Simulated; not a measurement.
**The energy per atom of Ti2Sn (P6_3/mmc)**

Aim: the relaxed structure and energy per atom of Ti2Sn (P6_3/mmc), a reference for formation energies.

Main program and level: unnamed code; plane-wave PAW DFT, PBEsol; relaxation of a reference phase for chemical potentials; PAW set soft_1.

**1. The starting structure**

It takes space group P6_3/mmc (No. 194, hexagonal). The conventional cell has a = 4.735 Å, b = 4.735 Å, c = 5.619 Å, α = 90.00°, β = 90.00°, γ = 120.00°. Nearest to Ti lie 5 Sn at 2.73 to 2.81 Å and 6 Ti at 3.07 Å. Nearest to Ti lie 8 Ti at 2.81 to 3.07 Å and 6 Sn at 3.07 Å. Nearest to Sn lie 11 Ti at 2.73 to 3.07 Å. Farther neighbours are not listed.

**2. Reference phase**

Lattice and positions are set free, within the symmetry that the program keeps.

The input, pbesol/input.yaml:

```yaml
crystal:
  lattice:
    - [4.7353535, 0.0, 0.0]
    - [-2.3676768, 4.1009365, 0.0]
    - [0.0, 0.0, 5.6188615]
  atoms:
    - { symbol: Ti, position: [0.66666667, 0.33333333, 0.25] }
    - { symbol: Ti, position: [0.33333333, 0.66666667, 0.75] }
    - { symbol: Ti, position: [0.0, 0.0, 0.0] }
    - { symbol: Ti, position: [0.0, 0.0, 0.5] }
    - { symbol: Sn, position: [0.66666667, 0.33333333, 0.75] }
    - { symbol: Sn, position: [0.33333333, 0.66666667, 0.25] }
basis:
  ecutwfc: 420
  xc_grid: 2
hamiltonian:
  xc: pbesol
  pseudopotentials: { kind: paw, paw: { folder: soft_1 }, xc_functional: pbe }
kpoints:
  mp_grid: { grid: [10, 10, 7] }
scf:
  occupations: { method: fermi_dirac, width: 0.05 }
  max_iter: 150
output:
  forces: true
  stress: true
relax:
  f_tol: 0.01
  max_steps: 60
  cell: {}
checkpoint:
  write: "../pbesol.run"
  compress: false
  write_wavefunctions: false
  write_every: 100000
```

Launch:

```sh
$ dft run input.yaml --threads 4 --pin off --max-ram 7536MiB --backend cpu --events-out ev --progress --plain --runs-dir out
```

Numbers of over 12 decimals in the logs are rounded to 6 here.

The log of the run:

```text
[... repeated set-up lines and file paths are left out, and long positions are rounded to six places ...]
Engine: dft, aarch64-unknown-linux-gnu
Pseudopotentials: kind: paw
Pseudopotential: Ti, paw, valence charge 12, recommended cutoff 420 eV (normal), soft_1/Ti.paw
Pseudopotential: Sn, paw, valence charge 14, recommended cutoff 420 eV (normal), soft_1/Sn.paw
Functional definition: PBEsol
  exchange = pbesol_x
  correlation = pbesol_c
Crystal: 6 atoms, lattice volume = 109.115 Å³
Basis set: ecut = 420 eV, 2089 PW (Γ), exchange–correlation on 64×64×80 points (8 copies of the dense FFT grid, shifted against one another)
Bands: 46, of which v1, the nominal top of the filled ones, is band 38 counted from 1 (37 counted from 0)
Symmetry: 24 space group operations
Space group: P63/mmc (ITA 194), of the structure as read, at distance tolerance 4.8e-5 Å
k-points: 56 of 700
Non-local potential: Ti, projectors of the file, l = 0: 3, l = 1: 2, l = 2: 3, l = 3: 1
Non-local potential: Sn, projectors of the file, l = 0: 2, l = 1: 2, l = 2: 2, l = 3: 1
PAW form: soft (Blöchl's): semilocal exchange-correlation on the pseudo side does not see the compensation charge
PAW frozen core: Ti, regenerated for the run's functional, and the local potential with it (the file was generated under x = pbe(κ = 0.804, μ = 0.219515), c = pbe(β = 0.066725))
PAW frozen core: Sn, regenerated for the run's functional, and the local potential with it (the file was generated under x = pbe(κ = 0.804, μ = 0.219515), c = pbe(β = 0.066725))
PAW one-centre angular grid: Ti, 590 points (default); XC on 64 Gauss nodes
PAW one-centre angular grid: Sn, 590 points (default); XC on 64 Gauss nodes
Initial density: superposition of atomic densities (chi_scale 0.1, normalization cell, long waves kept (reshape's long-wave potential 0.00 eV rms))
Initial wavefunctions: pseudopotential atomic-orbital guess
Functional: x = pbesol(κ = 0.804, μ = 0.123457), c = pbesol(β = 0.046)
SCF iter   1: F=—  HF=-21799.183619 eV  |F-HF|=—  |Δ(HF+E_count)|=         —  Δρ=4.79e-2  dr2=5.08e0  ethr=3.10e-3  ⟨swp⟩=6.5  Hψ=9389  notcnv=0
preconditioner: auto → Kerker (q_TF=auto, 2.569 Å⁻¹)  [metal: Δε(μ)=0.001 eV  Ē_g=10.985 eV  σ=0.050 eV  W_gap=0.00  n_scr=22 (ndim 8)  ℏωp=23.6 eV  f_vac=0.000  D(μ)=2.48/eV (n_scr^D=20)]
SCF iter   2: F=—  HF=-21798.143414 eV  |F-HF|=—  |Δ(HF+E_count)|=    1.04e0  Δρ=2.65e-2  dr2=1.48e0  ethr=3.10e-3  ⟨swp⟩=2.5  Hψ=4718  notcnv=0  defer=16
SCF iter   3: F=—  HF=-21797.695187 eV  |F-HF|=—  |Δ(HF+E_count)|=   4.48e-1  Δρ=6.68e-3  dr2=9.18e-2  ethr=1.95e-3  ⟨swp⟩=2.4  Hψ=3693  notcnv=0  defer=16
SCF iter   4: F=—  HF=-21797.662091 eV  |F-HF|=—  |Δ(HF+E_count)|=   3.31e-2  Δρ=1.20e-3  dr2=1.50e-3  ethr=1.21e-4  ⟨swp⟩=3.1  Hψ=4673  notcnv=0  defer=13
SCF iter   5: F=—  HF=-21797.661466 eV  |F-HF|=—  |Δ(HF+E_count)|=   6.24e-4  Δρ=3.97e-4  dr2=1.09e-4  ethr=1.97e-6  ⟨swp⟩=2.3  Hψ=5012  notcnv=0  defer=13
SCF iter   6: F=—  HF=-21797.661449 eV  |F-HF|=—  |Δ(HF+E_count)|=   1.73e-5  Δρ=9.75e-5  dr2=7.60e-6  ethr=1.43e-7  ⟨swp⟩=2.2  Hψ=4214  notcnv=0  defer=13
SCF iter   7: F=—  HF=-21797.661417 eV  |F-HF|=—  |Δ(HF+E_count)|=   3.17e-5  Δρ=2.11e-5  dr2=5.20e-7  ethr=1.00e-8  ⟨swp⟩=2.8  Hψ=4334  notcnv=0  defer=13
SCF iter   8: F=-21797.661417 eV  HF=-21797.661417 eV  |F-HF|=4.05e-8  |Δ(HF+E_count)|=   1.21e-7  Δρ=6.23e-6  dr2=5.40e-8  ethr=1.32e-10  ⟨swp⟩=5.0  Hψ=8448  notcnv=0
SCF 1 converged in 8 iterations: F = -21797.661417 eV  dr2 = 5.40e-8
  greatest PAW one-centre occupation: 0.998 electrons in one spin orbital (limit 2), on the Ti atom at site 3 (counted from 0), in its partial waves of l = 0
relax step   1: F+E_penalty+E_count = -21797.66141698 eV  Δ(F+E_penalty+E_count) = +0.000e0 eV  max|allowed force component| = 6.476e-17 eV/Å  Δτ_max = 0.0000 Å  P = -3.247 GPa  Ω = 109.115 Å³  (8 SCF iters, dr2 threshold 1.00e-7 eV, accepted)
[... the SCF cycles and remarks between the steps are left out from here to the last step ...]
relax step   2: F+E_penalty+E_count = -21797.62395615 eV  Δ(F+E_penalty+E_count) = +3.746e-2 eV  max|allowed force component| = 5.551e-17 eV/Å  Δτ_max = 0.0000 Å  P = +5.479 GPa  Ω = 101.973 Å³  energy of the carried Pulay correction = +1.131e-3 eV  (6 SCF iters, dr2 threshold 6.00e-7 eV, rejected (line search))
relax step   3: F+E_penalty+E_count = -21797.69251117 eV  Δ(F+E_penalty+E_count) = -3.109e-2 eV  max|allowed force component| = 4.240e-17 eV/Å  Δτ_max = 0.0000 Å  P = -0.225 GPa  Ω = 106.341 Å³  energy of the carried Pulay correction = +4.309e-4 eV  (9 SCF iters, accepted)
relax step   4: F+E_penalty+E_count = -21797.69267596 eV  Δ(F+E_penalty+E_count) = -1.648e-4 eV  max|allowed force component| = 1.118e-16 eV/Å  Δτ_max = 0.0000 Å  P = -0.003 GPa  Ω = 106.151 Å³  energy of the carried Pulay correction = +4.607e-4 eV  (6 SCF iters, dr2 threshold 1.28e-7 eV, accepted)
Initial wavefunctions: pseudopotential atomic-orbital guess (no wavefunctions were taken with the density)
iter 1 solved again at ethr=3.73e-7 eV; its pass at ethr=3.10e-3 eV (dr2=2.83e-4 eV) is discarded
SCF iter   1: F=—  HF=-21797.692208 eV  |F-HF|=—  |Δ(HF+E_count)|=         —  Δρ=2.10e-5  dr2=5.81e-8  ethr=3.73e-7  ⟨swp⟩=3.2  Hψ=15591  notcnv=0
eigensolver tolerance schedule: the retry pair's looser diagonalisation over-reported the residual by 4870.59 of it (diagonalisation noise at 1.41 of the residual, at the tolerance the schedule requests for it); [...]
SCF iter   2: F=—  HF=-21797.692166 eV  |F-HF|=—  |Δ(HF+E_count)|=   4.13e-5  Δρ=1.24e-5  dr2=4.53e-8  ethr=7.65e-11  ⟨swp⟩=3.1  Hψ=5202  notcnv=0
SCF iter   3: F=—  HF=-21797.692166 eV  |F-HF|=—  |Δ(HF+E_count)|=   2.96e-8  Δρ=2.01e-6  dr2=1.23e-9  ethr=5.95e-11  ⟨swp⟩=2.0  Hψ=3134  notcnv=0
SCF iter   4: F=—  HF=-21797.692166 eV  |F-HF|=—  |Δ(HF+E_count)|=  1.09e-11  Δρ=4.76e-7  dr2=1.75e-10  ethr=1.62e-12  ⟨swp⟩=2.0  Hψ=4488  notcnv=0
iter 5 did not close the SCF: its close was put off for the readings that it lacked (scf_convergence_deferred on its scf_iter line)
SCF iter   5: F=-21797.692166 eV  HF=-21797.692166 eV  |F-HF|=3.27e-11  |Δ(HF+E_count)|=  8.00e-11  Δρ=1.63e-7  dr2=4.07e-11  ethr=1.00e-12  ⟨swp⟩=1.0  Hψ=2576  notcnv=0
SCF iter   6: F=-21797.692166 eV  HF=-21797.692166 eV  |F-HF|=0.00e0  |Δ(HF+E_count)|=    0.00e0  Δρ=2.50e-8  dr2=5.43e-13  ethr=1.00e-12  ⟨swp⟩=3.3  Hψ=8204  notcnv=0
SCF 5 converged in 6 iterations: F = -21797.692166 eV  dr2 = 5.43e-13
relax step   5: F+E_penalty+E_count = -21797.69216629 eV  Δ(F+E_penalty+E_count) = +5.097e-4 eV  max|allowed force component| = 1.018e-16 eV/Å  Δτ_max = 0.0000 Å  P = +0.002 GPa  Ω = 106.151 Å³  stress off target by 2.20e-3 GPa  SCF on the basis re-selected at this cell (its energy is not comparable with the rows above)  (6 SCF iters)
basis re-selected at this cell: Δ(F+E_penalty+E_count) = +5.097e-4 eV, ΔP = +0.005 GPa vs the last step (what re-selecting the basis moved, of the pressure what is left beyond the Pulay correction that the steps carried, after the strain that the cell walked [...]
SCF converged after 6 iterations
Free energy (F): -21797.692166 eV
Harris-Foulkes:  -21797.692166 eV  (|F-HF|=0.00e0)
Internal energy: -21797.667125 eV  (E = F + TS)
E sigma→0 (E₀):  -21797.679646 eV
Entropy (-TS):   -0.025041 eV (-4.174 meV/atom)
Fermi energy:    14.627125 eV
--- Per-component energies (eV) ---
  E_band       = -625.392327
  E_kinetic    = 1469.082765
  E_local      = -4939.111781  (includes V_loc(G=0)·N_el)
  E_nonlocal   = 545.553226
  E_hartree    = 2194.909429
  E_xc         = -714.274798
  E_vxc        = -746.138067  (∫ρ·V_xc dr)
  E_paw        = -12663.602164  (= ΣΔE_a)
  E_vpaw       = -1344.597617  (= ΣTr[D̂ρ^β])
  E_aug_tail   = 0.000260  (compensation charges beyond the density's cutoff)
  E_ewald      = -7691.351279
  E_core_change = 1.127217  (= ΣΔE_core)
  E_smearing   = -0.025041  (= −TS)
  E_closure    = 0.000000  (closes the sum)
  Σ components = -21797.692166   (vs F -21797.692166, Δ=0.00e0)
--- Forces (eV/Å), atoms counted from 1 ---
  atom   1  Ti    -0.00000000    -0.00000000     0.00000000
  atom   2  Ti     0.00000000     0.00000000    -0.00000000
  atom   3  Ti    -0.00000000    -0.00000000    -0.00000000
  atom   4  Ti     0.00000000    -0.00000000     0.00000000
  atom   5  Sn    -0.00000000    -0.00000000     0.00000000
  atom   6  Sn    -0.00000000     0.00000000    -0.00000000
  max |Σ_I F_I| component: 1.39e-17 eV/Å
--- Stress (GPa, compression-positive) ---
        0.002203       0.000000      -0.000000
       -0.000000       0.002203       0.000000
       -0.000000       0.000000       0.001583
  P = ⅓ Tr σ = 0.0020 GPa (0.020 kbar)
--- Relaxed structure (4 steps of the walk, 3 accepted, 1 SCFs on fresh bases) ---
  F+E_penalty+E_count = -21797.69216629 eV   max|allowed force component| = 1.018e-16 eV/Å   (the final SCF, on the basis selected at the relaxed cell)
  cell:  # Å, volume = 106.1513 Å³
    - [4.691996, 2.8603195600400307e-8, 0]
    - [-2.345998, 4.063387, 0]
    - [0, 0, 5.567746]
  atoms:
    - { symbol: Ti, position: [0.666667, 0.333333, 0.250000] }
    - { symbol: Ti, position: [0.333333, 0.666667, 0.750000] }
    - { symbol: Ti, position: [0, 0, 0] }
    - { symbol: Ti, position: [0, 0, 0.500000] }
    - { symbol: Sn, position: [0.666667, 0.333333, 0.750000] }
    - { symbol: Sn, position: [0.333333, 0.666667, 0.250000] }
```

Run time: 39 s. Hardware: 4 threads of Arm Neoverse N1, shared host; peak memory 0.56 GiB.

The steps of the relaxation:

| step | energy less that of the first step (eV) | largest force component (eV/Å) | pressure (GPa) | volume (Å³) |
| --- | --- | --- | --- | --- |
| 1 | 0.0000 | 0.0000 | -3.25 | 109.11 |
| 2 | 0.0375 | 0.0000 | 5.48 | 101.97 |
| 3 | -0.0311 | 0.0000 | -0.22 | 106.34 |
| 4 | -0.0313 | 0.0000 | 0.00 | 106.15 |
| 5* | -0.0307 | 0.0000 | 0.00 | 106.15 |

Relaxation steps marked * repeat the geometry before them on a plane-wave basis chosen anew for their cell, so energy and pressure can jump there. Relaxation step 2 was tried and not accepted.

The run keeps the 24 symmetry operations that it works with, so distortions that break them were not tested.

| conventional cell, symmetrised | before | after | change |
| --- | --- | --- | --- |
| a (Å) | 4.735 | 4.692 | -0.9 % |
| b (Å) | 4.735 | 4.692 | -0.9 % |
| c (Å) | 5.619 | 5.568 | -0.9 % |
| volume (Å³/atom) | 18.19 | 17.69 | -2.7 % |

Final coordinates:

```xyz
6
Lattice="4.6920 0.0000 0.0000 -2.3460 4.0634 0.0000 0.0000 0.0000 5.5677" Properties=species:S:1:pos:R:3 pbc="T T T"
Ti    2.3460    1.3545    1.3919
Ti    0.0000    2.7089    4.1758
Ti    0.0000    0.0000    0.0000
Ti    0.0000    0.0000    2.7839
Sn    2.3460    1.3545    4.1758
Sn    0.0000    2.7089    1.3919
```

Numbers from this step:

- energy per atom on the program's zero: -3632.9466 eV

The relaxation ends with a pressure of 0.00 GPa.

**3. Summary of results**

* formation energy from Ti (hcp) and Sn (alpha-Sn (diamond)): -0.406 eV/atom
* volume per atom, start and end: 18.19 and 17.69 Å³
* cell vectors at the end, lengths: 4.692, 4.692, 5.568 Å

The cell shrank by 2.7 % in volume. The energy per atom is on the program's own zero and has a meaning only in differences between runs alike.

[Logs are printed without paths, hosts, clocks, repeated set-up lines and the standing remarks that a program may print on its own settings, such as how far it seeks lower states.]

[Elemental Th, Pa, Ac and Ra were run at their measured lattice, without relaxation.]

[Hosts, paths, dates, database ids (printed as entryN), source tags and the programs' standing remarks are cut or masked in the printed files.]
